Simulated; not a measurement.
# MnHO2: which magnetic order is lowest

Does MnHO2 prefer parallel or opposed moments?

Main program and level: unnamed code; LDA with U = 4 eV on Mn d; plane-wave spin-polarised DFT, collinear, default PAW files, self-consistent single point.

## 1. The structure

Symmetry: Cm, No. 8, monoclinic system. Conventional cell: a = 5.659 Å, b = 2.888 Å, c = 4.752 Å, α = 90.00°, β = 107.53°, γ = 90.00°. Nearest to Mn lie 6 O at 1.91 to 2.32 Å. H has 1 O at 1.03 Å nearest. O has 1 H at 1.03 Å and 3 Mn at 1.96 to 2.32 Å nearest. Nearest to O lie 1 H at 1.48 Å and 3 Mn at 1.91 to 2.24 Å. Farther neighbours and most contacts between anions are not listed.

## 2. Start 1: ferro +

The first start has every moment pointing the same way.

Input file input.yaml:

```yaml
crystal:
  lattice:
    - [2.8296732165, -1.4440645244, 0.0]
    - [2.8296732165, 1.4440645244, 0.0]
    - [-1.4312553394, 0.0, 4.5313554163]
  atoms:
    - { symbol: Mn, position: [0.97790659, 0.97790659, 0.01877441], spin: 4.5 }
    - { symbol: H, position: [0.48433956, 0.48433956, 0.55472081] }
    - { symbol: O, position: [0.55517488, 0.55517488, 0.78247092] }
    - { symbol: O, position: [0.38962752, 0.38962752, 0.22882038] }
magnetization:
  spin_polarized: true
kpoints:
  mp_grid: { grid: [10, 10, 6] }
hamiltonian:
  xc: lda
  hubbard: { sites: [{ species: Mn, l: d, u_eff: 4.0 }] }
scf:
  occupations: { method: fermi_dirac, width: 0.1 }
checkpoint:
  write: ground.run
  compress: false
  write_wavefunctions: false
  write_every: 100000
```

Launch:

```bash
$ dft run input.yaml --threads 2 --pin off --max-ram 5120MiB --backend cpu --events-out ev --progress --plain --runs-dir out
```

Numbers of over 12 decimals in the logs are rounded to 6 here.

Log:

```text
Mn: projections on atomic orbitals take those of the free atom [Ne] 3s2 3p6 3d5 4s2, of charge +0.00 (hamiltonian.pseudopotentials.projection_atoms); the dataset's partial waves leave at most 9.0e-7 of an orbital's norm unspanned inside its sphere
H: projections on atomic orbitals take those of the free atom 1s1, of charge +0.00 (hamiltonian.pseudopotentials.projection_atoms); the dataset's partial waves leave at most 1.2e-11 of an orbital's norm unspanned inside its sphere
O: projections on atomic orbitals take those of the free atom [He] 2s2 2p4, of charge +0.00 (hamiltonian.pseudopotentials.projection_atoms); the dataset's partial waves leave at most 1.9e-8 of an orbital's norm unspanned inside its sphere
Engine: dft, aarch64-unknown-linux-gnu
Pseudopotentials: kind: paw
Pseudopotential: Mn, paw, valence charge 15, recommended cutoff 420 eV (normal), Mn.paw
Pseudopotential: H, paw, valence charge 1, recommended cutoff 420 eV (normal), H.paw
Pseudopotential: O, paw, valence charge 6, recommended cutoff 420 eV (normal), O.paw
Functional definition: SPW92
  exchange = slater_x
  correlation = pw_c
Crystal: 4 atoms, lattice volume = 37.032 Å³
Basis set: ecut = 420 eV, 735 PW (Γ)
Bands: 21, of which v1, the nominal top of the filled ones, is band 14 counted from 1 (13 counted from 0)
Symmetry: 2 space group operations
Space group: Cm (ITA 8), of the structure as read, at distance tolerance 3.3e-5 Å
Magnetic group: BNS 8.32 (UNI 39), of the structure as read, at distance tolerance 3.3e-5 Å
k-points: 172 of 600 (time reversal used)
Non-local potential: Mn, projectors of the file, l = 0: 3, l = 1: 2, l = 2: 3, l = 3: 1
Non-local potential: H, projectors of the file, l = 0: 2, l = 1: 1
Non-local potential: O, projectors of the file, l = 0: 2, l = 1: 2, l = 2: 1
PAW form: soft (Blöchl's): semilocal exchange-correlation on the pseudo side does not see the compensation charge
PAW frozen core: Mn, regenerated for the run's functional, and the local potential with it (the file was generated under x = pbe(κ = 0.804, μ = 0.219515), c = pbe(β = 0.066725))
PAW frozen core: O, regenerated for the run's functional, and the local potential with it (the file was generated under x = pbe(κ = 0.804, μ = 0.219515), c = pbe(β = 0.066725))
PAW one-centre angular grid: Mn, 590 points (default); XC on 64 Gauss nodes
PAW one-centre angular grid: H, 110 points (default); XC on 64 Gauss nodes
PAW one-centre angular grid: O, 110 points (default); XC on 64 Gauss nodes
Initial density: superposition of atomic densities (chi_scale 0.1, normalization cell, long waves kept (reshape's long-wave potential 0.10 eV rms))
Starting moments: Σ|m| = 4.5 μB on 1 of 4 sites
Initial wavefunctions: pseudopotential atomic-orbital guess
Functional: x = slater, c = lda
SCF iter   1: F=—  HF=-4968.679218 eV  |F-HF|=—  |Δ(HF+E_count)|=         —  Δρ=1.25e-1 (↑9.67e-2 ↓1.25e-1)  dr2=1.98e1  dr2_m=1.72e-1  M=3.991 μB ∫|m|=4.073 μB  β_m=0.30  ethr=3.10e-3  ⟨swp⟩=5.2  Hψ=28575  notcnv=0
preconditioner: auto → Kerker (q_TF=auto, 2.604 Å⁻¹)  [metal: Δε(μ)=0.026 eV  Ē_g=14.268 eV  σ=0.100 eV  W_gap=0.07  n_scr=10 (ndim 8)  ℏωp=27.3 eV  f_vac=0.023  D(μ)=0.92/eV (n_scr^D=2)]
spin=Collinear: Kerker preconditioning applied to the charge; magnetization (m = ρ↑ − ρ↓) channel mixes plain (no charge-response kernel on spin).
SCF iter   2: F=—  HF=-4966.171902 eV  |F-HF|=—  |Δ(HF+E_count)|=    2.51e0  Δρ=3.74e-2 (↑3.74e-2 ↓3.52e-2)  dr2=2.31e0  dr2_m=1.48e-1  M=4.000 μB ∫|m|=4.320 μB  β_m=1.00  ethr=3.10e-3  ⟨swp⟩=3.1  Hψ=18592  notcnv=0  defer=174
SCF iter   3: F=—  HF=-4966.118526 eV  |F-HF|=—  |Δ(HF+E_count)|=   5.34e-2  Δρ=2.46e-2 (↑2.46e-2 ↓1.81e-2)  dr2=1.22e0  dr2_m=1.13e-2  M=4.000 μB ∫|m|=4.324 μB  β_m=1.00  ethr=3.10e-3  ⟨swp⟩=2.2  Hψ=10647  notcnv=0  defer=176
SCF iter   4: F=—  HF=-4965.889837 eV  |F-HF|=—  |Δ(HF+E_count)|=   2.29e-1  Δρ=1.40e-2 (↑1.40e-2 ↓9.12e-3)  dr2=2.40e-1  dr2_m=5.82e-3  M=4.000 μB ∫|m|=4.300 μB  β_m=0.30  ethr=3.10e-3  ⟨swp⟩=2.9  Hψ=13490  notcnv=0  defer=183
SCF iter   5: F=—  HF=-4965.903026 eV  |F-HF|=—  |Δ(HF+E_count)|=   1.32e-2  Δρ=1.03e-2 (↑1.03e-2 ↓5.96e-3)  dr2=8.03e-2  dr2_m=6.04e-3  M=4.000 μB ∫|m|=4.275 μB  β_m=0.30  ethr=8.58e-4  ⟨swp⟩=2.5  Hψ=13104  notcnv=0  defer=593
SCF iter   6: F=—  HF=-4965.919440 eV  |F-HF|=—  |Δ(HF+E_count)|=   1.64e-2  Δρ=5.00e-3 (↑5.00e-3 ↓4.98e-3)  dr2=1.62e-2  dr2_m=3.18e-3  M=4.000 μB ∫|m|=4.260 μB  β_m=0.30  ethr=2.87e-4  ⟨swp⟩=2.6  Hψ=11738  notcnv=0  defer=593
SCF iter   7: F=—  HF=-4965.943341 eV  |F-HF|=—  |Δ(HF+E_count)|=   2.39e-2  Δρ=4.29e-3 (↑3.27e-3 ↓4.29e-3)  dr2=4.19e-3  dr2_m=3.33e-3  M=4.000 μB ∫|m|=4.242 μB  β_m=0.30  ethr=5.79e-5  ⟨swp⟩=2.2  Hψ=10682  notcnv=0  defer=593
Mixer restart at iter 7: flushing history
spin-set hold released at iteration 7 (site moments contracting): the magnetisation degrees of freedom join the quasi-Newton model from the next iteration; the mixer history was flushed
SCF iter   8: F=—  HF=-4965.958113 eV  |F-HF|=—  |Δ(HF+E_count)|=   1.48e-2  Δρ=3.91e-3 (↑3.91e-3 ↓3.43e-3)  dr2=2.80e-3  dr2_m=3.82e-3  M=4.000 μB ∫|m|=4.225 μB  β_m=0.59  ethr=1.49e-5  ⟨swp⟩=1.0  Hψ=6860  notcnv=0  defer=593
SCF iter   9: F=—  HF=-4965.983754 eV  |F-HF|=—  |Δ(HF+E_count)|=   2.56e-2  Δρ=3.50e-3 (↑1.46e-3 ↓3.50e-3)  dr2=4.11e-3  dr2_m=1.06e-3  M=4.000 μB ∫|m|=4.174 μB  β_m=0.61  ethr=1.00e-5  ⟨swp⟩=2.0  Hψ=12877  notcnv=0  defer=593
SCF iter  10: F=—  HF=-4965.984534 eV  |F-HF|=—  |Δ(HF+E_count)|=   7.80e-4  Δρ=1.89e-3 (↑1.89e-3 ↓8.49e-4)  dr2=5.06e-4  dr2_m=6.03e-4  M=4.000 μB ∫|m|=4.156 μB  β_m=0.79  ethr=1.00e-5  ⟨swp⟩=2.5  Hψ=12072  notcnv=0  defer=593
SCF iter  11: F=—  HF=-4965.984727 eV  |F-HF|=—  |Δ(HF+E_count)|=   1.93e-4  Δρ=4.66e-4 (↑3.15e-4 ↓4.66e-4)  dr2=8.89e-5  dr2_m=3.87e-5  M=4.000 μB ∫|m|=4.149 μB  β_m=0.85  ethr=1.81e-6  ⟨swp⟩=2.0  Hψ=9358  notcnv=0  defer=593
SCF iter  12: F=—  HF=-4965.984740 eV  |F-HF|=—  |Δ(HF+E_count)|=   1.27e-5  Δρ=1.55e-4 (↑1.52e-4 ↓1.55e-4)  dr2=3.31e-5  dr2_m=8.45e-7  M=4.000 μB ∫|m|=4.147 μB  β_m=0.78  ethr=3.17e-7  ⟨swp⟩=2.1  Hψ=10356  notcnv=0  defer=595
SCF iter  13: F=—  HF=-4965.984734 eV  |F-HF|=—  |Δ(HF+E_count)|=   5.33e-6  Δρ=5.13e-5 (↑5.13e-5 ↓4.11e-5)  dr2=8.74e-6  dr2_m=1.43e-7  M=4.000 μB ∫|m|=4.147 μB  β_m=0.89  ethr=1.18e-7  ⟨swp⟩=2.4  Hψ=9883  notcnv=0  defer=595
SCF iter  14: F=—  HF=-4965.984733 eV  |F-HF|=—  |Δ(HF+E_count)|=   1.33e-6  Δρ=4.22e-5 (↑4.22e-5 ↓2.63e-5)  dr2=1.71e-6  dr2_m=3.37e-8  M=4.000 μB ∫|m|=4.147 μB  β_m=0.86  ethr=3.12e-8  ⟨swp⟩=2.4  Hψ=9093  notcnv=0  defer=595
SCF iter  15: F=—  HF=-4965.984732 eV  |F-HF|=—  |Δ(HF+E_count)|=   4.39e-7  Δρ=1.12e-5 (↑7.68e-6 ↓1.12e-5)  dr2=1.61e-7  dr2_m=1.13e-8  M=4.000 μB ∫|m|=4.147 μB  β_m=0.90  ethr=6.12e-9  ⟨swp⟩=2.4  Hψ=10622  notcnv=0  defer=594
iter 16 met the thresholds in force, and the SCF goes on: an eigenvalue changes by 0.84 meV, over its tolerance of 0.50 meV (output.eigenvalues, Limitations)
SCF iter  16: F=-4965.984732 eV  HF=-4965.984732 eV  |F-HF|=1.93e-8  |Δ(HF+E_count)|=   1.04e-9  Δρ=6.78e-6 (↑6.78e-6 ↓4.04e-6)  dr2=3.28e-8  dr2_m=9.71e-10  M=4.000 μB ∫|m|=4.147 μB  β_m=0.95  ethr=3.57e-10  ⟨swp⟩=2.3  Hψ=13624  notcnv=0
SCF iter  17: F=-4965.984732 eV  HF=-4965.984732 eV  |F-HF|=2.87e-10  |Δ(HF+E_count)|=   1.04e-9  Δρ=9.98e-7 (↑6.74e-7 ↓9.98e-7)  dr2=7.22e-10  dr2_m=5.61e-11  M=4.000 μB ∫|m|=4.147 μB  ethr=1.17e-10  ⟨swp⟩=1.0  Hψ=18352  notcnv=0
SCF 1 converged in 17 iterations: F = -4965.984732 eV  dr2 = 7.22e-10
  greatest PAW one-centre occupation: 1.003 electrons in one spin orbital (limit 2), on the Mn atom at site 0 (counted from 0), in its partial waves of l = 1
SCF converged after 17 iterations
an eigenvalue changed by more than its tolerance at an iteration that met the thresholds in force, so the SCF went on 1 time: the last check found none over its tolerance
Magnetization: 4.0000 μB (16.0000 up, 12.0000 down)
Absolute magnetization: 4.1547 μB (∫|ρ↑−ρ↓|, with the PAW one-centre terms)
Spin contamination: 0.0663 ħ² per cell (⟨S²⟩ above its minimum at these occupations)
Per-site moments (μB) at R_I (Å): [(3.329927, 0.786091), (0.00460708, 0.426827), (0.00696147, 0.426827), (-0.000602769, 0.609843)]
Free energy (F): -4965.984732 eV
Harris-Foulkes:  -4965.984732 eV  (|F-HF|=2.87e-10)
Internal energy: -4965.983766 eV  (E = F + TS)
E sigma→0 (E₀):  -4965.984249 eV
Entropy (-TS):   -0.000966 eV (-0.242 meV/atom)
Fermi energy:    7.994073 eV
--- Per-component energies (eV) ---
  E_band       = -377.970397
  E_kinetic    = 659.285931
  E_local      = -3398.489342  (includes V_loc(G=0)·N_el)
  E_nonlocal   = 350.650804
  E_hartree    = 1364.223354
  E_xc         = -264.185721
  E_vxc        = -340.000281  (∫ρ·V_xc dr)
  E_hubbard    = 1.537886  (on-site DFT+U / exact-exchange correction)
  E_vhub       = -7.057033  (the Hubbard potential's part of the band-sum identity)
  E_paw        = -1537.058112  (= ΣΔE_a)
  E_vpaw       = -370.811664  (= ΣTr[D̂ρ^β])
  E_aug_tail   = 0.004018  (compensation charges beyond the density's cutoff)
  E_ewald      = -2142.530381
  E_core_change = 0.577796  (= ΣΔE_core)
  E_smearing   = -0.000966  (= −TS)
  E_closure    = 0.000000  (closes the sum)
  Σ components = -4965.984732   (vs F -4965.984732, Δ=0.00e0)
Occupation matrices written to <dir>
```

Run time: 21 s. Hardware: 2 threads of Arm Neoverse V2, shared host; peak memory 0.55 GiB.

Site moment by atom:

| atom | site moment (μB) |
| --- | --- |
| Mn1 | 3.33 |
| H2 | 0.00 |
| O3 | 0.01 |
| O4 | 0.00 |

The run ends ferromagnetic, with moments up to 3.33 μB.

## 3. Run 2 (antiferro q=(0,1/2,0) +−)

Wavevectors q are in fractions of the reciprocal vectors of the first cell as typed.

Opposed moments come next; the k mesh has the same density, so that energies compare.

To compare like with like, the orbital state of the lowest run so far is carried over.

The cell is doubled to 8 atoms to hold this order.

Input file input.yaml:

```yaml
crystal:
  lattice:
    - [2.8296732165, -1.4440645244, 0.0]
    - [5.659346433, 2.8881290488, 0.0]
    - [-1.4312553394, 0.0, 4.5313554163]
  atoms:
    - { symbol: Mn, position: [0.97790659, 0.488953295, 0.01877441], spin: 4.5 }
    - { symbol: Mn, position: [0.97790659, 0.988953295, 0.01877441], spin: -4.5 }
    - { symbol: H, position: [0.48433956, 0.24216978, 0.55472081] }
    - { symbol: H, position: [0.48433956, 0.74216978, 0.55472081] }
    - { symbol: O, position: [0.55517488, 0.27758744, 0.78247092] }
    - { symbol: O, position: [0.55517488, 0.77758744, 0.78247092] }
    - { symbol: O, position: [0.38962752, 0.19481376, 0.22882038] }
    - { symbol: O, position: [0.38962752, 0.69481376, 0.22882038] }
magnetization:
  spin_polarized: true
kpoints:
  mp_grid: { grid: [10, 5, 6] }
hamiltonian:
  xc: lda
  hubbard:
    occupation_matrices:
      a0_more:
        matrix:
          - [0.9973, 0.0016, 0.0, -0.002, 0.0]
          - [0.0016, 0.9881, 0.0, 0.0063, 0.0]
          - [0.0, 0.0, 0.6735, 0.0, -0.2365]
          - [-0.002, 0.0063, 0.0, 0.9919, 0.0]
          - [0.0, 0.0, -0.2365, 0.0, 0.8235]
      a0_less:
        matrix:
          - [0.0576, 0.0102, 0.0, 0.0063, 0.0]
          - [0.0102, 0.1032, 0.0, -0.0304, 0.0]
          - [0.0, 0.0, 0.1905, 0.0, 0.0925]
          - [0.0063, -0.0304, 0.0, 0.1086, 0.0]
          - [0.0, 0.0, 0.0925, 0.0, 0.1322]
    sites:
      - { site: 0, l: d, u_eff: 4.0, starting_ns: [{ spin: up, occupation_matrix: a0_more }, { spin: down, occupation_matrix: a0_less }] }
      - { site: 1, l: d, u_eff: 4.0, starting_ns: [{ spin: up, occupation_matrix: a0_less }, { spin: down, occupation_matrix: a0_more }] }
scf:
  occupations: { method: fermi_dirac, width: 0.1 }
  lower_state_search: "off"
checkpoint:
  write: ground.run
  compress: false
  write_wavefunctions: false
  write_every: 100000
```

Log:

```text
[...]
Crystal: 8 atoms, lattice volume = 74.065 Å³
Basis set: ecut = 420 eV, 1461 PW (Γ)
Bands: 41, of which v1, the nominal top of the filled ones, is band 28 counted from 1 (27 counted from 0)
Symmetry: 1 space group operations
[...]
k-points: 152 of 300 (time reversal used)
[...]
Starting moments: Σ|m| = 9 μB on 2 of 8 sites
Starting magnetic order: antiferromagnet; a translation exchanges its spin sublattices: spin-degenerate at every k-point
[...]
the translation (0, 0.5, 0) carries every atom to within crystal.symmetry.tolerance of an atom of its element with the starting moment reversed, but both spin channels are solved: the dense FFT box has an odd point count along it
SCF iter   1: F=—  HF=-9937.945605 eV  |F-HF|=—  |Δ(HF+E_count)|=         —  Δρ=1.27e-1 (↑1.27e-1 ↓1.27e-1)  dr2=4.74e1  dr2_m=1.26e0  M=0.000 μB ∫|m|=7.347 μB  β_m=0.30  ethr=3.10e-3  ⟨swp⟩=5.3  Hψ=46933  notcnv=0  defer=59
[...]
spin=Collinear: Resta preconditioning applied to the charge; magnetization (m = ρ↑ − ρ↓) channel mixes plain (no charge-response kernel on spin).
SCF iter   2: F=—  HF=-9932.703337 eV  |F-HF|=—  |Δ(HF+E_count)|=    5.24e0  Δρ=5.11e-2 (↑5.11e-2 ↓5.11e-2)  dr2=4.37e0  dr2_m=5.51e-1  M=-0.000 μB ∫|m|=8.182 μB  β_m=0.30  ethr=3.10e-3  ⟨swp⟩=3.5  Hψ=29231  notcnv=0  defer=892
[...]
SCF iter  15: F=-9932.028202 eV  HF=-9932.028202 eV  |F-HF|=1.71e-8  |Δ(HF+E_count)|=   1.92e-8  Δρ=3.11e-6 (↑3.11e-6 ↓3.09e-6)  dr2=2.56e-8  dr2_m=2.08e-9  M=0.000 μB ∫|m|=8.175 μB  ethr=1.79e-10  ⟨swp⟩=2.7  Hψ=22390  notcnv=0
SCF 1 converged in 15 iterations: F = -9932.028202 eV  dr2 = 2.56e-8
[...]
SCF converged after 15 iterations
Magnetization: 0.0000 μB (28.0000 up, 28.0000 down)
Absolute magnetization: 8.1924 μB (∫|ρ↑−ρ↓|, with the PAW one-centre terms)
[...]
Per-site moments (μB) at R_I (Å): [(3.290067, 0.786091), (-3.290067, 0.786091), (0.000446303, 0.426827), (-0.000446305, 0.426827), (0.018512, 0.426827), (-0.018512, 0.426827), (-0.037318, 0.609843), (0.037318, 0.609843)]
Free energy (F): -9932.028202 eV
[...]
Internal energy: -9932.027921 eV  (E = F + TS)
E sigma→0 (E₀):  -9932.028062 eV
Entropy (-TS):   -0.000281 eV (-0.035 meV/atom)
Fermi energy:    7.794432 eV
[...]
--- Specified on-site occupations, and those of the state reported ---
  electrons in the specified blocks: 10.1328 specified, 10.1587 found
  site 1 (l=d) ↓: largest change of an orbital's occupation 0.0176; electrons 4.4743 specified, 4.4591 found; spectral distance 0.0141
  site 0 (l=d) ↑: largest change of an orbital's occupation 0.0176; electrons 4.4743 specified, 4.4591 found; spectral distance 0.0141
[...]
Occupation matrices written to <dir>
```

The job ended after 57 s (2 threads; peak memory 0.96 GiB).

Site moment by atom:

| atom | site moment (μB) |
| --- | --- |
| Mn1 | 3.29 |
| Mn2 | -3.29 |
| H3 | 0.00 |
| H4 | 0.00 |
| O5 | 0.02 |
| O6 | -0.02 |
| O7 | -0.04 |
| O8 | 0.04 |

The run ends antiferromagnetic, with moments up to 3.29 μB, 7.34 meV an atom below the first run in free energy.

## 4. Run 3 (antiferro q=(0,0,1/2) +−)

A self-consistent run from these starting moments shows which magnetic state they lead to.

The shells start from the occupation matrices of the lowest run so far, in the hope that the orders share one orbital state.

This order needs a doubled cell of 8 atoms.

This run holds the same structure in another cell (b 6.354 → 3.177 Å, c 4.752 → 9.504 Å).

Input file input.yaml:

```yaml
crystal:
  lattice:
    - [2.8296732165, -1.4440645244, 0.0]
    - [2.8296732165, 1.4440645244, 0.0]
    - [-2.8625106788, 0.0, 9.0627108326]
  atoms:
    - { symbol: Mn, position: [0.97790659, 0.97790659, 0.009387205], spin: 4.5 }
    - { symbol: Mn, position: [0.97790659, 0.97790659, 0.509387205], spin: -4.5 }
    - { symbol: H, position: [0.48433956, 0.48433956, 0.277360405] }
    - { symbol: H, position: [0.48433956, 0.48433956, 0.777360405] }
    - { symbol: O, position: [0.55517488, 0.55517488, 0.39123546] }
    - { symbol: O, position: [0.55517488, 0.55517488, 0.89123546] }
    - { symbol: O, position: [0.38962752, 0.38962752, 0.11441019] }
    - { symbol: O, position: [0.38962752, 0.38962752, 0.61441019] }
magnetization:
  spin_polarized: true
kpoints:
  mp_grid: { grid: [10, 10, 3] }
hamiltonian:
  xc: lda
  hubbard:
    occupation_matrices:
      a0_more:
        matrix:
          - [0.9963, 0.0012, 0.001, -0.0016, 0.0007]
          - [0.0012, 0.9874, -0.0048, 0.0057, -0.0038]
          - [0.001, -0.0048, 0.6682, 0.0025, -0.2443]
          - [-0.0016, 0.0057, 0.0025, 0.9925, 0.0019]
          - [0.0007, -0.0038, -0.2443, 0.0019, 0.8147]
      a0_less:
        matrix:
          - [0.064, 0.0108, 0.0017, 0.0054, -0.0003]
          - [0.0108, 0.1115, -0.0027, -0.0299, -0.0003]
          - [0.0017, -0.0027, 0.1949, -0.0008, 0.09]
          - [0.0054, -0.0299, -0.0008, 0.1158, 0.0015]
          - [-0.0003, -0.0003, 0.09, 0.0015, 0.1339]
    sites:
      - { site: 0, l: d, u_eff: 4.0, starting_ns: [{ spin: up, occupation_matrix: a0_more }, { spin: down, occupation_matrix: a0_less }] }
      - { site: 1, l: d, u_eff: 4.0, starting_ns: [{ spin: up, occupation_matrix: a0_less }, { spin: down, occupation_matrix: a0_more }] }
scf:
  occupations: { method: fermi_dirac, width: 0.1 }
  lower_state_search: "off"
checkpoint:
  write: ground.run
  compress: false
  write_wavefunctions: false
  write_every: 100000
```

Log:

```text
[...]
Free energy (F): -9931.959770 eV
[...]
Internal energy: -9931.958432 eV  (E = F + TS)
E sigma→0 (E₀):  -9931.959101 eV
Entropy (-TS):   -0.001338 eV (-0.167 meV/atom)
Fermi energy:    8.011219 eV
[...]
--- Specified on-site occupations, and those of the state reported ---
  electrons in the specified blocks: 10.1584 specified, 10.1322 found
[...]
Occupation matrices written to <dir>
[key lines of the parts left out:]
SCF converged after 17 iterations
Magnetization: 0.0000 μB (28.0000 up, 28.0000 down)
```

Run time: 38 s. Hardware: 2 threads; peak memory 0.84 GiB; 73 s of CPU time.

Site moment by atom:

| atom | site moment (μB) |
| --- | --- |
| Mn1 | 3.32 |
| Mn2 | -3.32 |
| H3 | 0.00 |
| H4 | 0.00 |
| O5 | -0.01 |
| O6 | 0.01 |
| O7 | 0.00 |
| O8 | 0.00 |

The run ends antiferromagnetic, with moments up to 3.32 μB, 1.21 meV an atom above the first run in free energy.

## 5. Order 4, typed as antiferro q=(1/2,1/2,0) +−

A self-consistent run from these starting moments shows which magnetic state they lead to.

To compare like with like, the orbital state of the lowest run so far is carried over.

The cell is doubled to 8 atoms to hold this order.

This run holds the same structure in another cell (a 3.177 → 6.354 Å, b 3.177 → 5.659 Å, c 9.504 → 4.752 Å, α 105.6 → 107.5°, γ 54.1 → 27.0°).

input.yaml, the sections that differ from step 4:

```yaml
crystal:
  lattice:
    - [5.659346433, -2.8881290488, 0.0]
    - [5.659346433, 0.0, 0.0]
    - [-1.4312553394, 0.0, 4.5313554163]
  atoms:
    - { symbol: Mn, position: [0.0, 0.97790659, 0.01877441], spin: 4.5 }
    - { symbol: Mn, position: [0.5, 0.97790659, 0.01877441], spin: -4.5 }
    - { symbol: H, position: [0.0, 0.48433956, 0.55472081] }
    - { symbol: H, position: [0.5, 0.48433956, 0.55472081] }
    - { symbol: O, position: [0.0, 0.55517488, 0.78247092] }
    - { symbol: O, position: [0.5, 0.55517488, 0.78247092] }
    - { symbol: O, position: [0.0, 0.38962752, 0.22882038] }
    - { symbol: O, position: [0.5, 0.38962752, 0.22882038] }
kpoints:
  mp_grid: { grid: [5, 10, 6] }
# magnetization, hamiltonian, scf, checkpoint: as in step 4
```

Log:

```text
[...]
Free energy (F): -9931.982096 eV
[...]
Internal energy: -9931.981831 eV  (E = F + TS)
E sigma→0 (E₀):  -9931.981964 eV
Entropy (-TS):   -0.000264 eV (-0.033 meV/atom)
Fermi energy:    7.716994 eV
[...]
--- Specified on-site occupations, and those of the state reported ---
  electrons in the specified blocks: 10.1584 specified, 10.1424 found
[...]
Occupation matrices written to <dir>
[key lines of the parts left out:]
SCF converged after 17 iterations
Magnetization: 0.0000 μB (28.0000 up, 28.0000 down)
```

Elapsed: 36 s, on 2 threads; peak memory 0.83 GiB.

The run ends antiferromagnetic, with moments up to 3.30 μB, 1.58 meV an atom below the first run in free energy.

[end of part 1 of 2]

[Logs and program files are shortened in this print: banners, set-up blocks, solver, clock and traceback lines can be left out without a mark of their own.]

[Logs are printed without paths, hosts, clocks, repeated set-up lines and the standing remarks that a program may print on its own settings, such as how far it seeks lower states.]

[Hosts, paths, dates, database ids (printed as entryN), source tags and the programs' standing remarks are cut or masked in the printed files.]

[Where a cell is said to come from a database of computed structures, the database is the Materials Project.]
